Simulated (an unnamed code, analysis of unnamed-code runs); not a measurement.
# Reproducing a measured hyperfine coupling: H centre (neutral interstitial F) in BaF2

How near does this set-up come to the measured hyperfine coupling? Subject: H centre (neutral interstitial F) in BaF2. Set-up: HSE06, 96-site cell, PBE lattice, 420 eV, k: the zone centre alone, relaxed with the hybrid. The model is a cell of 96 host atoms with 1 F put in. The isotropic coupling follows from the spin density at the nucleus, the nuclear g-factor and the total spin. Exact exchange opens the gap, stiffens bonds and lessens the self-interaction error, at many times the cost.

**The experiment.** 19F on the interstitial side, contact part, printed as 265 G: 742.7 MHz, by EPR (spin resonance) (quoted in “Geometry and charge distribution of H centres in the fluorite structure”, 1981, S Parker, K S Song, C R A Catlow and A M Stoneham, quoting earlier work (1974)). 19F on the lattice side, contact part, printed as 246 G: 689.4 MHz, by EPR (spin resonance) (quoted in “Geometry and charge distribution of H centres in the fluorite structure”, 1981, S Parker, K S Song, C R A Catlow and A M Stoneham, quoting earlier work (1974)). The calculation is set beside it at the end.

Main program and level: unnamed code; plane-wave PAW DFT, HSE06; relaxation of all atoms of a defect supercell.

### 1. Starting point

The cell holds 97 atoms: 32 Ba and 65 F. Its edges and angles: a = 12.492 Å, b = 12.492 Å, c = 12.492 Å, α = 90.0°, β = 90.0°, γ = 90.0°. It derives from BaF2 (space group Fm-3m). Nearest the centre at fractional (0.338, 0.338, 0.338): F97 at 0.81 Å, F12 at 1.16 Å, Ba27 at 2.55 Å, Ba16 at 2.55 Å, Ba50 at 2.55 Å, F6 at 2.74 Å, F7 at 2.74 Å, F8 at 2.74 Å.

The host's primitive cell comes from a first run (plane-wave PAW DFT, PBE; relaxation of the host's cell and atoms): vectors of 4.417, 4.417 and 4.417 Å. That is 20.31 Å³ an atom, 2.2 % over the diffraction cell's volume. The supercell is built on it.

### 2. Relaxation, charge 0

Every later number rests on the structure around the defect, so the atoms are relaxed at the host's lattice first.

Contents of relax/input.yaml:

```yaml
relax:
  f_tol: 0.02
  max_steps: 80
  escape_saddle: false
crystal:
  lattice:
    - [12.4919824, 0.0, 0.0]
    - [0.0, 12.4919824, 0.0]
    - [0.0, 0.0, 12.4919824]
  atoms:
    - { symbol: Ba, position: [0.0, 0.0, 0.0] }
    - { symbol: Ba, position: [0.0, 0.25, 0.25] }
    - { symbol: Ba, position: [0.25, 0.0, 0.25] }
    - { symbol: Ba, position: [0.25, 0.25, 0.0] }
    - { symbol: F, position: [0.125, 0.125, 0.125] }
    - { symbol: F, position: [0.125, 0.375, 0.375] }
    - { symbol: F, position: [0.375, 0.125, 0.375] }
    - { symbol: F, position: [0.375, 0.375, 0.125] }
    - { symbol: F, position: [0.125, 0.125, 0.375] }
    - { symbol: F, position: [0.125, 0.375, 0.125] }
    - { symbol: F, position: [0.375, 0.125, 0.125] }
    - { symbol: F, position: [0.391178377, 0.391178377, 0.391178377] }
[... 3 atom lines left out ...]
    - { symbol: Ba, position: [0.25, 0.25, 0.5] }
    - { symbol: F, position: [0.125, 0.125, 0.625] }
[... 2 atom lines left out ...]
    - { symbol: F, position: [0.375, 0.375, 0.625] }
[... 1 atom line left out ...]
    - { symbol: F, position: [0.125, 0.375, 0.625] }
    - { symbol: F, position: [0.375, 0.125, 0.625] }
    - { symbol: F, position: [0.375, 0.375, 0.875] }
[... 2 atom lines left out ...]
    - { symbol: Ba, position: [0.25, 0.5, 0.25] }
[... 1 atom line left out ...]
    - { symbol: F, position: [0.125, 0.625, 0.125] }
[... 1 atom line left out ...]
    - { symbol: F, position: [0.375, 0.625, 0.375] }
[... 1 atom line left out ...]
    - { symbol: F, position: [0.125, 0.625, 0.375] }
[... 1 atom line left out ...]
    - { symbol: F, position: [0.375, 0.625, 0.125] }
[... 1 atom line left out ...]
    - { symbol: Ba, position: [0.0, 0.5, 0.5] }
[... 1 atom line left out ...]
    - { symbol: Ba, position: [0.25, 0.5, 0.75] }
    - { symbol: Ba, position: [0.25, 0.75, 0.5] }
    - { symbol: F, position: [0.125, 0.625, 0.625] }
[... 5 atom lines left out ...]
    - { symbol: F, position: [0.375, 0.625, 0.625] }
[... 2 atom lines left out ...]
    - { symbol: Ba, position: [0.5, 0.25, 0.25] }
[... 2 atom lines left out ...]
    - { symbol: F, position: [0.625, 0.125, 0.125] }
    - { symbol: F, position: [0.625, 0.375, 0.375] }
[... 2 atom lines left out ...]
    - { symbol: F, position: [0.625, 0.125, 0.375] }
    - { symbol: F, position: [0.625, 0.375, 0.125] }
[... 1 atom line left out ...]
    - { symbol: F, position: [0.875, 0.375, 0.375] }
    - { symbol: Ba, position: [0.5, 0.0, 0.5] }
    - { symbol: Ba, position: [0.5, 0.25, 0.75] }
[... 1 atom line left out ...]
    - { symbol: Ba, position: [0.75, 0.25, 0.5] }
    - { symbol: F, position: [0.625, 0.125, 0.625] }
[... 4 atom lines left out ...]
    - { symbol: F, position: [0.625, 0.375, 0.625] }
[... 2 atom lines left out ...]
    - { symbol: Ba, position: [0.5, 0.5, 0.0] }
    - { symbol: Ba, position: [0.5, 0.75, 0.25] }
    - { symbol: Ba, position: [0.75, 0.5, 0.25] }
[... 1 atom line left out ...]
    - { symbol: F, position: [0.625, 0.625, 0.125] }
[... 3 atom lines left out ...]
    - { symbol: F, position: [0.625, 0.625, 0.375] }
[... 3 atom lines left out ...]
    - { symbol: Ba, position: [0.5, 0.5, 0.5] }
[... 11 atom lines left out ...]
    - { symbol: F, position: [0.300504, 0.300504, 0.300504] }
basis:
  ecutwfc: 420
  xc_grid: 2
hamiltonian:
  xc: hse06
kpoints:
  mp_grid: { grid: [1, 1, 1] }
magnetization:
  spin_polarized: true
  initial_magnetization: 1
  spin_locking: { lock_magnetization: hard }
scf:
  occupations: { method: fermi_dirac, width: 0.01 }
  max_iter: 120
output:
  forces: true
checkpoint:
  write: "../relax.run"
  compress: false
  write_wavefunctions: true
  write_every: 100000
```

Started as:

```
$ dft run input.yaml --threads 32 --pin off --max-ram 131891MiB --backend cuda --events-out ev --progress --plain --runs-dir out
```

Numbers of over 12 decimals in the logs are rounded to 6 here.

The log of the run:

```text
Engine: dft, aarch64-unknown-linux-gnu
[...]
Pseudopotential: Ba, paw, valence charge 10, recommended cutoff 420 eV (normal), Ba.paw
Pseudopotential: F, paw, valence charge 7, recommended cutoff 420 eV (normal), F.paw
Functional definition: HSE06
[...]
Crystal: 97 atoms, lattice volume = 1949.369 Å³
Basis set: ecut = 420 eV, 38089 PW (Γ), exchange–correlation on 180×180×180 points (8 copies of the dense FFT grid, shifted against one another)
Bands: 485, of which v1, the nominal top of the filled ones, is band 388 counted from 1 (387 counted from 0)
[...]
Space group: R3m (ITA 160), of the structure as read, at distance tolerance 1.2e-4 Å
[...]
k-points: 1
[...]
Functional: x = pbe(κ = 0.804, μ = 0.219515), c = pbe(β = 0.066725), warm-up for x = pbe(κ = 0.804, μ = 0.219515) + 0.25 (exact − pbe) at short range (hse, ω = 0.2078698 [...]
[...]
relax step   6: F+E_penalty+E_count = -243267.25535671 eV  Δ(F+E_penalty+E_count) = -9.730e-4 eV  max|allowed force component| = 9.710e-3 eV/Å  Δτ_max = 0.0050 Å  (14 SCF iters, accepted)
hybrid SCF converged: 3 outer / 14 inner (+0 warm-up), last move |dexx| = 2.76e-10 eV, tail = 1.92e-9 eV
Magnetization: 1.0000 μB (388.0000 up, 387.0000 down)
Absolute magnetization: 1.1441 μB (∫|ρ↑−ρ↓|, with the PAW one-centre terms)
[...]
Free energy (F): -243267.255357 eV
[...]
Fermi energy:    3.133360 (↑ 5.796146, ↓ 3.132339) eV
--- Per-component energies (eV) ---
[...]
--- Forces (eV/Å), atoms counted from 1 ---
[...]
--- Band table (eV) ---
[...]
--- Relaxed structure (6 steps of the walk, 6 accepted, 0 SCFs on fresh bases) ---
[...]
```

It took 77 s on 1 × NVIDIA GB200 with 32 threads of Arm Neoverse V2, shared host; peak memory 2.9 GiB; 3.5 min of CPU time.

The steps of the relaxation:

```
step  energy less that of the first step (eV)  largest force component (eV/Å)
   1                                   0.0000                          0.9557
   2                                  -0.1251                          0.6149
   3                                  -0.4247                          0.1480
   4                                  -0.4424                          0.0984
   5                                  -0.4467                          0.0389
   6                                  -0.4477                          0.0097
```

The atoms that moved most (Å):

```csv
atom,dx,dy,dz,length
F12,-0.225,-0.225,-0.225,0.389
F97,-0.211,-0.211,-0.211,0.366
F8,0.074,0.074,-0.103,0.147
F7,0.074,-0.103,0.074,0.147
F6,-0.103,0.074,0.074,0.147
Ba16,-0.055,-0.055,0.028,0.082
Ba50,0.028,-0.055,-0.055,0.082
Ba27,-0.055,0.028,-0.055,0.082
```

Neighbours of F97 at the end:

```csv
atom,distance (Å)
F12,1.938
F6,2.702
F7,2.702
F8,2.702
Ba16,2.812
Ba50,2.812
Ba27,2.812
F11,3.072
F10,3.072
F9,3.072
```

Numbers from this step:

```
free energy                           : -243267.2554 eV
total moment                          : 1 μB
integral of the absolute spin density : 1.144 μB
spin contamination                    : 0.006195
```

The relaxation ends 4.6 meV an atom lower, with a largest force component of 0.0097 eV/Å.

### 3. Contact spin densities

The relaxed structure is kept, and the final numbers are taken at the final level and k-points.

This step: plane-wave PAW DFT, HSE06; single point of a defect supercell.

Contents of point/input.yaml:

```yaml
crystal:
  lattice:
    - [12.4919824, 0.0, 0.0]
    - [0.0, 12.4919824, 0.0]
    - [0.0, 0.0, 12.4919824]
  atoms:
    - { symbol: Ba, position: [0.001406752, 0.001406752, 0.001406752] }
    - { symbol: Ba, position: [0.001733258, 0.251807982, 0.251807982] }
[... 3 atom lines left out ...]
    - { symbol: F, position: [0.116718788, 0.380947989, 0.380947989] }
    - { symbol: F, position: [0.380947989, 0.116718788, 0.380947989] }
    - { symbol: F, position: [0.380947989, 0.380947989, 0.116718788] }
[... 3 atom lines left out ...]
    - { symbol: F, position: [0.373175329, 0.373175329, 0.373175329] }
[... 3 atom lines left out ...]
    - { symbol: Ba, position: [0.245631114, 0.245631114, 0.502205922] }
[... 3 atom lines left out ...]
    - { symbol: F, position: [0.375306986, 0.375306986, 0.619709413] }
[... 6 atom lines left out ...]
    - { symbol: Ba, position: [0.245631114, 0.502205922, 0.245631114] }
[... 3 atom lines left out ...]
    - { symbol: F, position: [0.375306986, 0.619709413, 0.375306986] }
[... 18 atom lines left out ...]
    - { symbol: Ba, position: [0.502205922, 0.245631114, 0.245631114] }
[... 3 atom lines left out ...]
    - { symbol: F, position: [0.619709413, 0.375306986, 0.375306986] }
[... 30 atom lines left out ...]
    - { symbol: Ba, position: [0.50372379, 0.50372379, 0.50372379] }
[... 11 atom lines left out ...]
    - { symbol: F, position: [0.283610718, 0.283610718, 0.283610718] }
basis:
  ecutwfc: 420
  xc_grid: 2
hamiltonian:
  xc: hse06
kpoints:
  mp_grid: { grid: [1, 1, 1] }
magnetization:
  spin_polarized: true
  initial_magnetization: 1
  spin_locking: { lock_magnetization: hard }
scf:
  occupations: { method: fermi_dirac, width: 0.01 }
  max_iter: 120
output:
  forces: true
  efg: {}
  eigenvalues: true
checkpoint:
  read: "../relax.run"
```

The log of the run:

```text
Ba: output.efg is read without spin–orbit coupling, which moves field gradients at and beside such atoms by some per cent and up to a factor of two; PAW files take it under magnetization.noncollinear  [...]
[...]
Crystal: 97 atoms, lattice volume = 1949.369 Å³
Basis set: ecut = 420 eV, 38089 PW (Γ), exchange–correlation on 180×180×180 points (8 copies of the dense FFT grid, shifted against one another)
Bands: 485, of which v1, the nominal top of the filled ones, is band 388 counted from 1 (387 counted from 0)
[...]
k-points: 1
[...]
hybrid outer 2: dexx = +1.273e-11 eV, tail = 2.26e-10 eV, Δε = 2.26e-6 eV (about 5.87e-6 eV left of the loop's levels), ΔF = 6.90e-6 eV/Å (tail 2.10e-4)
[...]
Magnetization: 1.0000 μB (388.0000 up, 387.0000 down)
Absolute magnetization: 1.1441 μB (∫|ρ↑−ρ↓|, with the PAW one-centre terms)
[...]
Free energy (F): -243267.255357 eV
[...]
Fermi energy:    3.133359 (↑ 5.796146, ↓ 3.132339) eV
[...]
--- Forces (eV/Å), atoms counted from 1 ---
[...]
--- PAW observables at the nuclei: V_zz in 10²¹ V/m², potentials from the cell's mean, atoms counted from 1 ---
[...]
--- Band table (eV) ---
[...]
```

Elapsed: 18 s, on 1 × NVIDIA GB200 with 32 threads; peak memory 2.9 GiB; 94 s of CPU time.

Numbers from this step:

| Item | Value |
| --- | --- |
| free energy | -243267.2554 eV |
| total moment | 1 μB |
| integral of the absolute spin density | 1.144 μB |
| spin contamination | 0.006195 |

The largest moments in the atoms' spheres: F97 0.58, F12 0.38, Ba85 0.00, F5 0.00, F11 0.00, F89 0.00 μB.

Isotropic hyperfine couplings from the contact spin densities (Fermi contact term with core polarisation, no dipolar part), the largest:

```csv
atom,isotope,distance from the centre (Å),contact spin density (e/Å³),A (MHz)
F12,19F,0.77,0.948,590.9
F97,19F,1.17,0.755,470.5
Ba85,137Ba,3.59,0.162,12.0
Ba16,137Ba,2.62,-0.107,-8.0
Ba27,137Ba,2.62,-0.107,-8.0
Ba50,137Ba,2.62,-0.107,-8.0
F6,19F,2.86,-0.00543,-3.4
F7,19F,2.86,-0.00543,-3.4
F8,19F,2.86,-0.00543,-3.4
F89,19F,6.22,0.00489,3.0
```

### 4. What came out

- 19F on the interstitial side, contact part: 470.5 MHz
- 19F on the lattice side, contact part: 590.9 MHz
- integral of the absolute spin density: 1.14 μB
- time of the whole chain: 98 s on 32 threads and a graphics card

**Reading.** 19F on the interstitial side, contact part: computed 470.5 MHz, measured 742.7 MHz; 272.2 MHz (37 %) below the measurement. 19F on the lattice side, contact part: computed 590.9 MHz, measured 689.4 MHz; 98.5 MHz (14 %) below the measurement. Only the isotropic (Fermi contact) part is computed, with core polarisation; no vibrational averaging. Limits: the zone centre alone is a coarse sampling for this cell.

[Logs are printed without paths, hosts, clocks, repeated set-up lines and the standing remarks that a program may print on its own settings, such as how far it seeks lower states.]

[Hosts, paths, dates, database ids (printed as entryN), source tags and the programs' standing remarks are cut or masked in the printed files.]

[For some hosts the program warned that the k-mesh of the response run may be too coarse for force constants and the static dielectric constant; such warnings are not shown here.]
